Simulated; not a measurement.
## Screening in Ge3N4 (P6_3/m)

How strongly does Ge3N4 (P6_3/m) screen? Routes: perturbation theory, a sum over states and the RPA step of G0W0.

Program: an electronic-structure code. Level of theory: linear response on PBE, plane waves, PAW. Results are calculated unless marked as measured.

## 1. The starting structure

Symmetry: P6_3/m, No. 176, hexagonal system. Conventional cell: a = 8.051 Å, b = 8.051 Å, c = 3.084 Å, α = 90.00°, β = 90.00°, γ = 120.00°. Nearest to Ge lie 4 N at 1.83 to 1.85 Å. N has 3 Ge at 1.83 Å nearest. Nearest to N lie 3 Ge at 1.84 to 1.85 Å. Farther neighbours and most contacts between anions are not listed.

Structure file:

```xyz
14
Lattice="8.0509 0.0000 0.0000 -4.0255 6.9723 0.0000 0.0000 0.0000 3.0835" Properties=species:S:1:pos:R:3 pbc="T T T"
Ge    5.7275    1.6419    2.3126
Ge    1.4418    5.7811    0.7709
Ge    0.2602    2.8331    0.7709
Ge    3.7653    4.1392    2.3126
Ge    2.5836    1.1912    2.3126
Ge   -1.7020    5.3304    0.7709
N     4.0255    2.3241    2.3126
N     0.0000    4.6482    0.7709
N     1.4755    6.7821    2.3126
N     2.9152    4.6689    0.7709
N     6.6112    2.1132    0.7709
N    -2.5858    4.8591    2.3126
N     2.5499    0.1902    0.7709
N     1.1102    2.3034    2.3126
```

The cell and positions are those that the Materials Project relaxed with its own functionals (PBE, PBE+U or r2SCAN), kept fixed. The default PAW set here is soft_2. Its files were made with PBE.

## 2. Response to a homogeneous field

The response to a uniform field gives ε∞, a yardstick for the screening that GW builds on its mesh.

This step: dielectric response by perturbation theory, PBE, plane waves, PAW.

File input.yaml:

```yaml
crystal:
  lattice:
    - [8.0509314886, 0.0, 0.0]
    - [-4.0254657443, 6.9723111933, 0.0]
    - [0.0, 0.0, 3.08352139]
  atoms:
    - { symbol: Ge, position: [0.8291483, 0.2354845, 0.75] }
    - { symbol: Ge, position: [0.5936638, 0.8291483, 0.25] }
    - { symbol: Ge, position: [0.2354845, 0.4063362, 0.25] }
    - { symbol: Ge, position: [0.7645155, 0.5936638, 0.75] }
    - { symbol: Ge, position: [0.4063362, 0.1708517, 0.75] }
    - { symbol: Ge, position: [0.1708517, 0.7645155, 0.25] }
    - { symbol: "N", position: [0.66666667, 0.33333333, 0.75] }
    - { symbol: "N", position: [0.33333333, 0.66666667, 0.25] }
    - { symbol: "N", position: [0.6696316, 0.97271698, 0.75] }
    - { symbol: "N", position: [0.69691462, 0.6696316, 0.25] }
    - { symbol: "N", position: [0.97271698, 0.30308538, 0.25] }
    - { symbol: "N", position: [0.02728302, 0.69691462, 0.75] }
    - { symbol: "N", position: [0.3303684, 0.02728302, 0.25] }
    - { symbol: "N", position: [0.30308538, 0.3303684, 0.75] }
kpoints:
  mp_grid: { grid: [6, 6, 8] }
hamiltonian:
  xc: pbe
scf:
  occupations: { method: fixed }
dielectric: {}
```

Run with:

```
$ dft run input.yaml --threads 2 --pin off --max-ram 92160MiB --backend cuda --events-out ev --progress --plain --runs-dir out --devices 1 --max-vram 13GiB  # rebuilt from the run's record
```

Numbers of over 12 decimals in the logs are rounded to 6 here.

Output:

```text
GPUs: using 1 of 1 available (devices: 1).
Engine: dft, x86_64-unknown-linux-gnu
Pseudopotentials: kind: paw
Pseudopotential: Ge, paw, valence charge 14, recommended cutoff 420 eV (normal), Ge.paw
Pseudopotential: N, paw, valence charge 5, recommended cutoff 420 eV (normal), N.paw
Functional definition: PBE
  parameter kappa = 0.804
  parameter beta = 0.066725
  exchange = pbe_x(kappa = kappa, mu = beta*pi^2/3)
  correlation = pbe_c(beta = beta)
device memory: the entry about to start is reckoned to put 3.9 GiB on a device that reports 63.4 GiB free (of which the cap on the GPU budget leaves the run 13.0 GiB)
GPU FFT provider: cuFFT
GPU libraries: cuBLAS 13.8.2, cuFFT 12.4.0, cuSOLVER 12.3.4
Crystal: 14 atoms, lattice volume = 173.089 Å³
Basis set: ecut = 420 eV, 3377 PW (Γ), exchange–correlation on 108×108×48 points (8 copies of the dense FFT grid, shifted against one another)
Bands: 76, of which v1, the nominal top of the filled ones, is band 62 counted from 1 (61 counted from 0)
Symmetry: 12 space group operations
k-points: 148 of 288 (irreducible under 1 space group operation, time reversal used)
Non-local potential: Ge, projectors of the file, l = 0: 2, l = 1: 2, l = 2: 3, l = 3: 1
Non-local potential: N, projectors of the file, l = 0: 2, l = 1: 2, l = 2: 1
PAW form: soft (Blöchl's): semilocal exchange-correlation on the pseudo side does not see the compensation charge
PAW one-centre angular grid: Ge, 590 points (default); XC on 64 Gauss nodes
PAW one-centre angular grid: N, 110 points (default); XC on 64 Gauss nodes
Initial density: superposition of atomic densities (neutral atoms: chi_scale 0, normalization atom), corrected by the library's trained network
Initial wavefunctions: pseudopotential atomic-orbital guess
GPU buffer pool allocated for 69984 grid points (all kernels)
GPU transforms: local potential and band sums: pruned to the plane-wave sphere, on 54×54×24
Functional: x = pbe(κ = 0.804, μ = 0.219515), c = pbe(β = 0.066725)
SCF iter   1: F=—  HF=-28841.921269 eV  |F-HF|=—  |Δ(HF+E_count)|=         —  Δρ=2.19e-3  dr2=1.01e-2  ethr=1.77e-3  ⟨swp⟩=5.0  Hψ=37069  notcnv=0  defer=1710
preconditioner: auto → Resta (q_TF=auto, 2.581 Å⁻¹)  ε∞=3.1  [insulator: Δε(μ)=2.202 eV  Ē_g=21.463 eV  n_scr=56 (ndim 8)  ℏωp=31.4 eV  f_vac=0.076  ε∞_Penn≈3.1]
SCF iter   2: F=—  HF=-28841.914962 eV  |F-HF|=—  |Δ(HF+E_count)|=   6.31e-3  Δρ=1.05e-3  dr2=1.91e-3  ethr=8.13e-6  ⟨swp⟩=2.0  Hψ=22509  notcnv=0  defer=1769
SCF iter   3: F=—  HF=-28841.915416 eV  |F-HF|=—  |Δ(HF+E_count)|=   4.54e-4  Δρ=4.27e-4  dr2=3.99e-4  ethr=1.54e-6  ⟨swp⟩=2.0  Hψ=19479  notcnv=0  defer=1768
SCF iter   4: F=—  HF=-28841.915517 eV  |F-HF|=—  |Δ(HF+E_count)|=   1.01e-4  Δρ=1.43e-4  dr2=6.29e-5  ethr=3.22e-7  ⟨swp⟩=2.0  Hψ=17939  notcnv=0  defer=1630
SCF iter   5: F=—  HF=-28841.915397 eV  |F-HF|=—  |Δ(HF+E_count)|=   1.21e-4  Δρ=6.93e-5  dr2=1.22e-5  ethr=5.07e-8  ⟨swp⟩=2.0  Hψ=14047  notcnv=0  defer=1286
SCF iter   6: F=—  HF=-28841.915718 eV  |F-HF|=—  |Δ(HF+E_count)|=   3.21e-4  Δρ=3.86e-5  dr2=3.37e-6  ethr=9.83e-9  ⟨swp⟩=2.0  Hψ=14434  notcnv=0  defer=1250
SCF iter   7: F=—  HF=-28841.915719 eV  |F-HF|=—  |Δ(HF+E_count)|=   1.29e-6  Δρ=1.31e-5  dr2=2.55e-7  ethr=2.72e-9  ⟨swp⟩=3.0  Hψ=19858  notcnv=0  defer=1250
SCF iter   8: F=—  HF=-28841.915720 eV  |F-HF|=—  |Δ(HF+E_count)|=   6.51e-7  Δρ=3.54e-6  dr2=2.09e-8  ethr=2.05e-10  ⟨swp⟩=2.4  Hψ=19231  notcnv=0  defer=1259
SCF iter   9: F=—  HF=-28841.915720 eV  |F-HF|=—  |Δ(HF+E_count)|=   8.50e-8  Δρ=7.10e-7  dr2=9.89e-10  ethr=1.69e-11  ⟨swp⟩=2.8  Hψ=19770  notcnv=0  defer=1262
SCF iter  10: F=-28841.915720 eV  HF=-28841.915720 eV  |F-HF|=1.20e-10  |Δ(HF+E_count)|=   7.52e-9  Δρ=1.37e-7  dr2=3.02e-11  ethr=1.00e-12  ⟨swp⟩=9.6  Hψ=48706  notcnv=0
SCF 1 converged in 10 iterations: F = -28841.915720 eV  dr2 = 3.02e-11
  greatest PAW one-centre occupation: 0.999 electrons in one spin orbital (limit 2), on the Ge atom at site 3 (counted from 0), in its partial waves of l = 2
the response reads at least the filled bands of the reference SCF and the lowest empty band at each k-point, and that SCF's band table does not vouch for those bands. The notice of the band table in this run's record says why
device memory: the entry about to start is reckoned to put 0.1 GiB (of the 0.7 GiB reckoned in all, the device holds 0.6 GiB already) on a device that reports 48.0 GiB free (of which the cap on the GPU budget leaves the run 12.4 GiB)
device memory: the entry about to start is reckoned to put 5.6 GiB (of the 6.2 GiB reckoned in all, the device holds 0.6 GiB already) on a device that reports 47.9 GiB free (of which the cap on the GPU budget leaves the run 12.4 GiB)
DFPT response loops at Γ: preconditioner auto → Resta (q_TF=auto, 2.581 Å⁻¹)  ε∞=5.3 (no band partly filled); β = 1.00, the filter's whole step (`scf.mixing.beta` (0.50) is not read by the response loops at its default; to damp them type it under 1.00, their step now; it binds the ground state too); Broyden in place of MSR1
── the response to a field inside a basis, on 6×6×12 k-points: an SCF that follows is theirs, and a resumed run solves both again ──
device memory: the entry about to start is reckoned to put 1.1 GiB on a device that reports 62.6 GiB free (of which the cap on the GPU budget leaves the run 12.4 GiB)
GPU FFT provider: cuFFT
GPU libraries: cuBLAS 13.8.2, cuFFT 12.4.0, cuSOLVER 12.3.4
Bands: 63, of which v1, the nominal top of the filled ones, is band 62 counted from 1 (61 counted from 0)
k-points: 108 of 432 (irreducible under 4 space group operations)
Initial density: handed on by an earlier stage of this run
Initial wavefunctions: pseudopotential atomic-orbital guess (no wavefunctions were taken with the density)
GPU buffer pool allocated for 69984 grid points (all kernels)
GPU transforms: band sums: pruned to the plane-wave sphere, on 54×54×24
Eigensolver: Dense (108 Hₖ)
SCF iter   1: F=—  HF=-28841.452031 eV  |F-HF|=—  |Δ(HF+E_count)|=         —  Δρ=7.94e-4  dr2=2.21e-4  ethr=1.00e-1
preconditioner: auto → Resta (q_TF=auto, 2.581 Å⁻¹)  ε∞=3.7  [insulator: Δε(μ)=2.361 eV  Ē_g=19.159 eV  n_scr=56 (ndim 8)  ℏωp=31.4 eV  f_vac=0.078  ε∞_Penn≈3.7]
SCF iter   2: F=—  HF=-28841.452096 eV  |F-HF|=—  |Δ(HF+E_count)|=   6.52e-5  Δρ=4.09e-4  dr2=5.62e-5  ethr=1.78e-7
SCF iter   3: F=—  HF=-28841.452143 eV  |F-HF|=—  |Δ(HF+E_count)|=   4.69e-5  Δρ=1.43e-4  dr2=8.00e-6  ethr=4.53e-8
SCF iter   4: F=—  HF=-28841.452151 eV  |F-HF|=—  |Δ(HF+E_count)|=   7.71e-6  Δρ=1.29e-5  dr2=3.53e-7  ethr=6.45e-9
SCF iter   5: F=—  HF=-28841.452151 eV  |F-HF|=—  |Δ(HF+E_count)|=   3.09e-7  Δρ=7.73e-6  dr2=1.19e-7  ethr=2.85e-10
SCF iter   6: F=-28841.452151 eV  HF=-28841.452151 eV  |F-HF|=1.02e-8  |Δ(HF+E_count)|=   1.05e-8  Δρ=1.84e-6  dr2=6.94e-9  ethr=9.60e-11
SCF 1 converged in 6 iterations: F = -28841.452151 eV  dr2 = 6.94e-9
  greatest PAW one-centre occupation: 0.999 electrons in one spin orbital (limit 2), on the Ge atom at site 5 (counted from 0), in its partial waves of l = 2
device memory: the entry about to start is reckoned to put 0.1 GiB (of the 0.7 GiB reckoned in all, the device holds 0.6 GiB already) on a device that reports 65.3 GiB free (of which the cap on the GPU budget leaves the run 11.8 GiB)
device memory: the entry about to start is reckoned to put 5.9 GiB on a device that reports 65.6 GiB free (of which the cap on the GPU budget leaves the run 12.2 GiB)
DFPT response loops at Γ: preconditioner auto → Resta (q_TF=auto, 2.581 Å⁻¹)  ε∞=5.0 (no band partly filled); β = 1.00, the filter's whole step (`scf.mixing.beta` (0.50) is not read by the response loops at its default; to damp them type it under 1.00, their step now; it binds the ground state too); Broyden in place of MSR1
SCF converged after 10 iterations
Free energy (F): -28841.915720 eV
Harris-Foulkes:  -28841.915720 eV  (|F-HF|=1.20e-10)
Internal energy: -28841.915720 eV  (E = F + TS)
E sigma→0 (E₀):  -28841.915720 eV
Fermi energy:    8.877373 eV
--- Per-component energies (eV) ---
  E_band       = -803.113309
  E_kinetic    = 1729.259007
  E_local      = -16755.609433  (includes V_loc(G=0)·N_el)
  E_nonlocal   = 2909.479915
  E_hartree    = 7196.162752
  E_xc         = -932.001378
  E_vxc        = -997.524512  (∫ρ·V_xc dr)
  E_paw        = -13169.019866  (= ΣΔE_a)
  E_vpaw       = -2081.046388  (= ΣTr[D̂ρ^β])
  E_aug_tail   = 0.002219  (compensation charges beyond the density's cutoff)
  E_ewald      = -9820.188934
  E_smearing   = -0.000000  (= −TS)
  E_closure    = 0.000000  (closes the sum)
  Σ components = -28841.915720   (vs F -28841.915720, Δ=0.00e0)
--- Band table (eV; the first three rows and the last of 148) ---
  k-point 0: bands = [... 58 lower, 8.0193, 8.4305, 8.6505, 8.8774, 11.0379, 12.3832, 12.3832, 12.5862, ... 10 higher]
  k-point 1: bands = [... 58 lower, 7.9766, 8.0973, 8.1965, 8.8357, 11.8466, 13.0345, 13.0345, 13.6795, ... 10 higher]
  k-point 2: bands = [... 58 lower, 7.7417, 7.8962, 7.8962, 8.7256, 13.1090, 13.5345, 13.5345, 14.9089, ... 10 higher]
  k-point 147: bands = [... 58 lower, 7.7444, 7.7444, 8.0004, 8.0004, 12.7932, 12.7932, 13.9333, 13.9333, ... 10 higher]
--- Dielectric response (ions clamped): 3 representative field directions + reference, inside a basis on a mesh of 432 k-points (Σ response iterations 18) ---
  ε∞ (high-frequency dielectric tensor):
        5.051578     0.000000    -0.000000
        0.000000     5.051578     0.000000
       -0.000000     0.000000     5.181140
  Born effective charges Z* (e; rows j = field, columns β = displacement):
    site 0:
         3.20086    0.00384   -0.00000
        -0.00545    3.61459    0.00000
        -0.00000    0.00000    3.40782
    site 1:
         3.51186   -0.17410   -0.00000
        -0.18339    3.30360    0.00000
        -0.00000    0.00000    3.40782
    site 2:
         3.51046    0.18420   -0.00000
         0.17491    3.30499   -0.00000
        -0.00000   -0.00000    3.40782
    site 3:
         3.51046    0.18420   -0.00000
         0.17491    3.30499   -0.00000
        -0.00000   -0.00000    3.40782
    site 4:
         3.51186   -0.17410   -0.00000
        -0.18339    3.30360    0.00000
        -0.00000    0.00000    3.40782
    site 5:
         3.20086    0.00384   -0.00000
        -0.00545    3.61459    0.00000
        -0.00000    0.00000    3.40782
    site 6:
        -3.01696    0.02626    0.00000
        -0.02626   -3.01696    0.00000
         0.00000    0.00000   -1.58909
    site 7:
        -3.01696    0.02626    0.00000
        -0.02626   -3.01696    0.00000
         0.00000    0.00000   -1.58909
    site 8:
        -1.51325   -0.03932    0.00000
        -0.01252   -3.29090    0.00000
         0.00000    0.00000   -2.87812
    site 9:
        -2.82404    0.76931    0.00000
         0.79610   -1.98011   -0.00000
         0.00000   -0.00000   -2.87812
    site 10:
        -2.86894   -0.77018    0.00000
        -0.74338   -1.93521    0.00000
         0.00000    0.00000   -2.87812
    site 11:
        -2.86894   -0.77018    0.00000
        -0.74338   -1.93521    0.00000
         0.00000    0.00000   -2.87812
    site 12:
        -1.51325   -0.03932    0.00000
        -0.01252   -3.29090    0.00000
         0.00000    0.00000   -2.87812
    site 13:
        -2.82404    0.76931    0.00000
         0.79610   -1.98011   -0.00000
         0.00000   -0.00000   -2.87812
  Z* charge neutrality: 5.804e-2 e pre-enforcement
  solved inside a basis spanned on kpoints, on 6×6×12 k-points, taken by the longest dipole's decay: ε∞ is read to err by 3.5e-2, Z* by 9.5e-2 e (field_mesh: kpoints solves on kpoints); Z* is corrected for what the basis lacks
```

The job ended after 2.5 min (1 × NVIDIA H100 80GB HBM3 (shared by 6 runs) with 2 threads of AMD EPYC 7R13 (Zen 3), shared host; peak memory 7.3 GiB; 4.5 min of CPU time).

Numbers from this step:

- stated error of ε∞: 0.035

One over ε∞ averages 0.20, somewhat under the quarter of exact exchange in PBE0.

High-frequency dielectric tensor:

```
5.05 0.00 0.00
0.00 5.05 0.00
0.00 0.00 5.18
```

Born effective charge (e), principal values of the symmetric part by kind of site:

```tsv
atom	atoms with these values	low	middle	high	mean
Ge1	6	3.20	3.41	3.61	3.41
N7	2	-3.02	-3.02	-1.59	-2.54
N9	6	-3.29	-2.88	-1.51	-2.56
```

In full for N9:

```
-1.51 -0.04  0.00
-0.01 -3.29  0.00
 0.00  0.00 -2.88
```

## 3. Independent-particle spectrum

The independent-particle spectrum shows where the oscillator strength lies, before excitons and local fields.

This step: independent-particle optics on PBE, plane waves, PAW.

input.yaml, as its differences from that of step 2:

```diff
@@ -26,2 +26,4 @@
   occupations: { method: fixed }
-dielectric: {}
+  n_extra_bands: 118
+output:
+  optics: { e_range: [0, 25], de: 0.1, sigma: 0.2 }
```

Output:

```text
[...]
GPUs: using 1 of 1 available (devices: 1).
[...]
GPU FFT provider: cuFFT
GPU libraries: cuBLAS 13.8.2, cuFFT 12.4.0, cuSOLVER 12.3.4
Crystal: 14 atoms, lattice volume = 173.089 Å³
Basis set: ecut = 420 eV, 3377 PW (Γ)
Bands: 180, of which v1, the nominal top of the filled ones, is band 62 counted from 1 (61 counted from 0)
Symmetry: 12 space group operations
[...]
k-points: 40 of 288
[...]
GPU buffer pool allocated for 69984 grid points (all kernels)
[...]
SCF iter   1: F=—  HF=-28841.917130 eV  |F-HF|=—  |Δ(HF+E_count)|=         —  Δρ=2.15e-3  dr2=9.78e-3  ethr=1.77e-3  ⟨swp⟩=4.7  Hψ=24595  notcnv=0  defer=4606
[...]
SCF iter  10: F=-28841.915698 eV  HF=-28841.915698 eV  |F-HF|=3.27e-11  |Δ(HF+E_count)|=  7.64e-10  Δρ=4.42e-8  dr2=3.13e-12  ethr=1.00e-12  ⟨swp⟩=12.3  Hψ=52547  notcnv=0
SCF 1 converged in 10 iterations: F = -28841.915698 eV  dr2 = 3.13e-12
[...]
Optics k sum: 0 of 40 k-points
Optics k sum: 2 of 40 k-points
[...]
Optics k sum: 40 of 40 k-points
[...]
SCF converged after 10 iterations
Free energy (F): -28841.915698 eV
[...]
Internal energy: -28841.915698 eV  (E = F + TS)
E sigma→0 (E₀):  -28841.915698 eV
Fermi energy:    8.877370 eV
[...]
--- Band table (eV; the first three rows and the last of 40) ---
  k-point 0: bands = [... 58 lower, 8.0193, 8.4305, 8.6505, 8.8774, 11.0379, 12.3832, 12.3832, 12.5862, ... 114 higher]
  k-point 1: bands = [... 58 lower, 7.9766, 8.0973, 8.1965, 8.8357, 11.8466, 13.0345, 13.0345, 13.6795, ... 114 higher]
  k-point 2: bands = [... 58 lower, 7.7417, 7.8962, 7.8962, 8.7256, 13.1090, 13.5345, 13.5345, 14.9089, ... 114 higher]
  k-point 39: bands = [... 58 lower, 7.8511, 7.8511, 7.9190, 7.9190, 12.9044, 12.9044, 13.9257, 13.9257, ... 114 higher]
```

The job ended after 2.2 min (1 × NVIDIA H100 80GB HBM3 (shared by 6 runs) with 2 threads; peak memory 4.1 GiB).

Numbers from this step:

```
ε∞ without local fields (xx, yy, zz)                                   : 5.181, 5.181, 5.301
electrons in the f-sum (xx, yy, zz)                                    : 61.86, 61.86, 61.94
bands in the explicit sum (the static value is completed to all bands) : 180
```

The sum gives ε∞ = 5.18 and 5.30 without local fields.

(Part 1 of 2 ends here.)

[Paths, hosts, dates, memory and timing lines, banners, echoed tables and standing remarks are left out of the program output.]

[Logs are printed without paths, hosts, clocks, repeated set-up lines and the standing remarks that a program may print on its own settings, such as how far it seeks lower states.]

[Runs of the session that timed out or met a known fault of the program may be left out.]

[Cells called generated may have been cut or substituted from an entry of the Crystallography Open Database or the Materials Project.]

[Hosts, paths, dates, database ids (printed as entryN), source tags and the programs' standing remarks are cut or masked in the printed files.]
